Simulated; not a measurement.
# SrO (Fm-3m): Mg_i (void), q = +1, part 2 of 2

Aim: the structure, spin and electronic states of Mg_i (void) in SrO (Fm-3m) with charge +1. The model is a cell of 54 host atoms with 1 Mg put in.

Plane-wave PAW DFT, r2SCAN; relaxation and single points of a defect supercell at fixed charge in a uniform background.

So far: Starting point; Relaxing the atoms, r2SCAN.

## 3. Single point on the relaxed structure

Level of this step: plane-wave PAW DFT, r2SCAN; single point of a charged defect supercell on the structure relaxed with r2SCAN; PAW set soft_1.

Defect states can disperse in a cell of this size, so the energy is taken again at a 2×2×2 shifted mesh, on the relaxed structure. This run also reports how far each state near the gap is spread, and the spin density at the nuclei.

The sampling is now a 2×2×2 shifted mesh.

The input, qp1_M1.point/input.yaml:

```yaml
crystal:
  checkpoint: "../qp1_M1.relax.run"
  host: checkpoint
total_charge: 1
basis:
  ecutwfc: 500
  xc_grid: 2
hamiltonian:
  xc: r2scan
  pseudopotentials: { kind: paw, paw: { folder: soft_1 } }
kpoints:
  mp_grid: { grid: [2, 2, 2], shift: [0.5, 0.5, 0.5] }
magnetization:
  spin_polarized: true
  initial_magnetization: 1
  spin_locking: { lock_magnetization: hard }
scf:
  occupations: { method: fermi_dirac, width: 0.01 }
  max_iter: 100
output:
  forces: true
  eigenvalues: true
  charged_corrections:
    epsilon: 3.86
    static_epsilon: 21.43
    defect_position: [0.25, 0.25, 0.916667]
  eigenstates: { localisation: true }
  populations: true
  efg: {}
checkpoint:
  read: "../qp1_M1.relax.run"
  write: "../qp1_M1.point.run"
  compress: false
  write_wavefunctions: false
  write_every: 100000
```

Command:

```bash
$ dft run input.yaml --threads 4 --pin off --max-ram 15073MiB --backend cpu --events-out ev --progress --plain --runs-dir out
```

Numbers of over 12 decimals in the logs are rounded to 6 here.

The program printed:

```text
[...]
crystal.checkpoint: the structure is that of <dir>, a `relax` run, at its step 9: its result, under r2scan at a charge of 1 e; 55 atoms read, 0 with a starting moment; crystal.structure_sha256 for this input is
Sr: output.efg is read without spin–orbit coupling, which moves field gradients at and beside such atoms by some per cent and up to a factor of two; PAW files take it under magnetization.noncollinear and magnetization.spin_orbit
[...]
Crystal: 55 atoms, lattice volume = 927.516 Å³
Basis set: ecut = 500 eV, 23505 PW (Γ), exchange–correlation on 160×160×160 points (8 copies of the dense FFT grid, shifted against one another)
Bands: 276, of which v1, the nominal top of the filled ones, is band 221 counted from 1 (220 counted from 0)
Symmetry: 1 space group operations
[...]
k-points: 4 of 8 (time reversal used)
[...]
Stability of the state it starts from, as read at its close in the collinear treatment: not read, because the mixer in use, unlike msr1, does not test its closes by its own steps (another_mixer); its run was given moments
Starting moments: Σ|m| = 1 μB on 55 of 55 sites; this step starts from the density that it was given
[...]
SCF iter  10: F=-113363.719760 eV  HF=-113363.719760 eV  |F-HF|=2.53e-9  |Δ(HF+E_count)|=   3.93e-8  Δρ=9.87e-7 (↑9.75e-7 ↓9.87e-7)  dr2=2.01e-8  dr2_τ=4.43e-10  dr2_m=7.22e-11  M=1.000 μB ∫|m|=1.140 μB  ethr=1.32e-11  ⟨swp⟩=4.5  Hψ=6929  notcnv=0
SCF 1 converged in 10 iterations: F = -113363.719760 eV  dr2 = 2.01e-8
[...]
this state was not tested for a lower state beside it, because the mixer in use, unlike msr1, does not test its closes by its own steps (another_mixer; see scf.mixing.algorithm and scf.lower_state_search)
SCF converged after 10 iterations
Magnetization: 1.0000 μB (221.0000 up, 220.0000 down)
Absolute magnetization: 1.1341 μB (∫|ρ↑−ρ↓|, with the PAW one-centre terms)
[...]
Per-site moments (μB) at R_I (Å): [(0.010123, 0.995852), (-0.00128383, 0.996433), (0.012644, 1.058393), [... 52 left out ...]
Free energy (F): -113363.719760 eV
[...]
Internal energy: -113363.717820 eV  (E = F + TS)
E sigma→0 (E₀):  -113363.718790 eV
Entropy (-TS):   -0.001940 eV (-0.035 meV/atom)
Fermi energy:    11.813817 (↑ 11.901733, ↓ 9.671120) eV
[...]
--- Forces (eV/Å), atoms counted from 1 ---
  atom   1  Sr    -0.03188798    -0.05006787     0.12106790
  atom   2  O      0.01655455     0.01833742    -0.05202552
  [... 2 atoms left out ...]
  atom   5  Sr     0.00242178     0.01151483    -0.00492306
  [... 2 atoms left out ...]
  atom   8  O      0.01354903     0.01642287    -0.04036746
  [... 2 atoms left out ...]
  atom  11  Sr     0.04031846     0.03159363    -0.05208165
  [... 8 atoms left out ...]
  atom  20  O      0.02401096     0.01857277    -0.03875832
  [... 2 atoms left out ...]
  atom  23  Sr     0.01557657     0.02692559    -0.04438444
  [... 2 atoms left out ...]
  atom  26  O     -0.00513831    -0.00244695    -0.00534860
  atom  27  Sr     0.00072506     0.00751201     0.07771333
  [... 2 atoms left out ...]
  atom  30  O     -0.01498925    -0.02253949     0.05109582
  [... 24 atoms left out ...]
  atom  55  Mg    -0.01632885    -0.00574005     0.01362779
  max |Σ_I F_I| component: 8.84e-3 eV/Å
--- PAW observables at the nuclei: V_zz in 10²¹ V/m², potentials from the cell's mean, atoms counted from 1 ---
  atom   1  Sr V_zz =    +6.743520   η = 0.0416   by run symmetry: allowed
            electrostatic potential = -5511.293392 V   contact ρ = 414137.725692 e/Å³   contact ρ_s (e/Å³): all electrons -0.046332, valence -0.057401
  [... 6 lines on atoms farther from the defect left out ...]
  atom   5  Sr V_zz =    +6.140027   η = 0.0097   by run symmetry: allowed
[...]
atom   8  O  V_zz =    +0.900100   η = 0.1734   by run symmetry: allowed
[...]
atom  11  Sr V_zz =    +6.296784   η = 0.0458   by run symmetry: allowed
[...]
atom  20  O  V_zz =    +0.930962   η = 0.1377   by run symmetry: allowed
[...]
atom  23  Sr V_zz =    +6.221036   η = 0.0315   by run symmetry: allowed
[...]
atom  26  O  V_zz =    +0.867956   η = 0.2055   by run symmetry: allowed
[...]
atom  27  Sr V_zz =    +3.292433   η = 0.0209   by run symmetry: allowed
[...]
atom  30  O  V_zz =    +1.049082   η = 0.0019   by run symmetry: allowed
[...]
atom  55  Mg V_zz =    +0.166649   η = 0.2781   by run symmetry: allowed
[...]
--- Charged-cell corrections in eV (Makov–Payne, q = +1.000 e, ε = 3.860 of the electrons, 21.430 with the ions) ---
[...]
E_corr1          = +0.552417  (monopole, q²α_M/2εL)
  F Makov-Payne    = n/a  (the rows are of the electrons' constant alone; dft place-levels tells what screens the charge)
[...]
--- Band table (eV; the first three rows and the last of 8) ---
[...]
[... further k-points left out ...]
--- Löwdin populations: 55 sites ---
  site symbol       q [e]    m [muB]
     0     Sr      8.3025     0.0012
     1      O      7.3750    -0.0020
  [... 2 atoms left out ...]
     4     Sr      8.3026     0.0012
  [... 2 atoms left out ...]
     7      O      7.3767    -0.0008
  [... 2 atoms left out ...]
    10     Sr      8.3024     0.0011
  [... 8 atoms left out ...]
    19      O      7.3766    -0.0008
  [... 2 atoms left out ...]
    22     Sr      8.3025     0.0011
  [... 2 atoms left out ...]
    25      O      7.3764    -0.0005
    26     Sr      8.3270     0.0012
  [... 2 atoms left out ...]
    29      O      7.3777    -0.0008
  [... 24 atoms left out ...]
    54     Mg      8.4859     0.0030
  spilling = 0.019820 (of n_electrons = 441.000000)
```

Run time: 5.8 min. Hardware: 4 threads of Arm Neoverse V1, shared host; peak memory 6.6 GiB; 21 min of CPU time.

Under r2SCAN at a 2×2×2 shifted mesh the largest force component on this structure is 0.12 eV/Å, so it isn't at rest in these settings.

States next to the filling edge at the first k-point, on the run's own zero (eigenstates.tsv). The participation number counts the atoms that a state is spread over, of 55; bands count from 0.

```tsv
spin	band	energy (eV)	occupation	participation	largest share on	share
down	214	7.470	1.00	20.1	O44	0.10
down	215	7.473	1.00	18.5	O54	0.12
down	216	7.482	1.00	16.9	O16	0.13
down	217	7.531	1.00	10.4	O6	0.22
down	218	7.599	1.00	10.7	O6	0.20
down	219	7.601	1.00	10.0	O6	0.21
down	220	11.939	0.00	46.3	Sr1	0.04
down	221	11.963	0.00	47.7	Sr53	0.03
down	222	12.019	0.00	47.0	Sr3	0.04
down	223	12.421	0.00	49.0	Sr1	0.04
down	224	12.433	0.00	48.5	Sr3	0.04
up	215	7.473	1.00	18.5	O54	0.12
up	216	7.483	1.00	17.0	O16	0.13
up	217	7.530	1.00	10.5	O6	0.22
up	218	7.600	1.00	10.8	O6	0.20
up	219	7.602	1.00	10.1	O6	0.20
up	220	11.883	0.87	45.9	Sr1	0.04
up	221	11.921	0.13	47.6	Sr53	0.04
up	222	11.977	0.00	46.9	Sr3	0.04
up	223	12.371	0.00	47.9	Sr1	0.04
up	224	12.388	0.00	49.3	Sr3	0.03
up	225	12.402	0.00	46.8	Sr23	0.04
```

Valence electrons by atom (Löwdin), nearest atoms first, with the excess over far atoms of the same element, which can also hold differences between inequivalent host sites (the log counts sites from 0):

```tsv
atom	distance from the centre (Å)	electrons	excess
Mg55	0.02	8.486	-
O30	1.96	7.378	0.008
O20	1.97	7.377	0.007
O8	1.98	7.377	0.007
O26	1.98	7.376	0.006
Sr5	2.60	8.303	-0.025
Sr23	2.60	8.303	-0.025
Sr11	2.61	8.302	-0.025
```

The atoms' spheres hold 0.23 of the 1 μB, none over 0.02 μB.

Isotropic hyperfine couplings from the contact spin densities (Fermi contact term with core polarisation, no dipolar part), the largest:

```tsv
atom	isotope	distance from the centre (Å)	contact spin density (e/Å³)	A (MHz)
Sr15	87Sr	5.62	-0.0853	2.5
Sr39	87Sr	5.62	-0.0842	2.4
Sr3	87Sr	5.62	-0.0828	2.4
Sr53	87Sr	5.62	-0.0778	2.2
Sr17	87Sr	5.62	-0.0758	2.2
Sr41	87Sr	5.62	-0.0756	2.2
Mg55	25Mg	0.02	0.0528	-2.1
Sr25	87Sr	6.70	-0.0683	2.0
Sr9	87Sr	4.28	-0.0668	1.9
Sr19	87Sr	4.29	-0.0666	1.9
```

From the caveats of place-levels on the r2SCAN run of this state at a 2×2×2 shifted mesh, each cut to its opening words:

- charge +1 (1 μB): how wide its charge is, is not read beside other atoms or cores, and a band state would take no correction
- charge +1 (1 μB): its alignment with the host at atomic sites is doubtful: the mean over the far sites moves by -0.0941 eV from their farther parts to their nearer, more than [...]
- charge +1 (1 μB): its displacements don't fall off away from the defect: farther atoms stand 0.032 Å off the host's places
- charge +1 (1 μB): its moments are held at its close (magnetization.spin_locking), by a field of 0.078 eV a Bohr magneton, and its energy and levels are of the state that this [...]
- charge +1 (1 μB): flagged: stability check not made

## 4. Outcome

| Property | Result |
| --- | --- |
| charge | +1 |
| total moment | 1.00 μB, locked in the input |
| energy gained in the first finished relaxation of this state as set up | 6.27 eV, from the start as set up |
| largest displacement from the places given at the start | 0.39 Å |
| neighbours of Mg55 | O 1.97, O 1.97, O 1.97, O 1.98, Sr 2.61, Sr 2.61, Sr 2.61, Sr 2.61 Å |
| states at the filling edge | filled in part |

In words: At charge +1 the cell relaxes by 6.27 eV from its start (a figure that depends in part on that start) in its first finished relaxation; after the last one (r2SCAN) atoms stand up to 0.39 Å from the places given at the start. place-levels (r2SCAN) holds charge +1 at 1 μB, and puts (+2/+1) at 3.77 eV and (+1/0) at 3.85 eV (with band filling) above the valence top, with a gap of 3.80 eV. The energy fell by 6.265 eV from the randomly displaced start; against the sites as typed, Sr1 ends farthest off, by 0.39 Å, once the mean shift is taken out. Against a neutral run at the same places, place-levels reads the difference in charge as wide (3.91 Å where it is widest against the cell, wide from 1.55 Å); the carrier so read can be that of either run. Under r2SCAN at a 2×2×2 shifted mesh, some levels at the filling edge are filled in part, under a smearing of 0.01 eV. Under r2SCAN the spin or a carrier reads as spread out; as far as it is, those hyperfine couplings shrink as the cell grows and aren't those of a centre alone. Limits: r2SCAN makes the gap too small and tends to spread out bound carriers; force components of up to 0.12 eV/Å remain in a run at the final settings.

[Logs are printed without paths, hosts, clocks, repeated set-up lines and the standing remarks that a program may print on its own settings, such as how far it seeks lower states.]

[Hosts, paths, dates, database ids (printed as entryN), source tags and the programs' standing remarks are cut or masked in the printed files.]

[A defect's name tells the site on which it was built; relaxed atoms can leave that site.]

[For some hosts the program warned that the k-mesh of the response run may be too coarse for force constants and the static dielectric constant; such warnings are not shown here.]
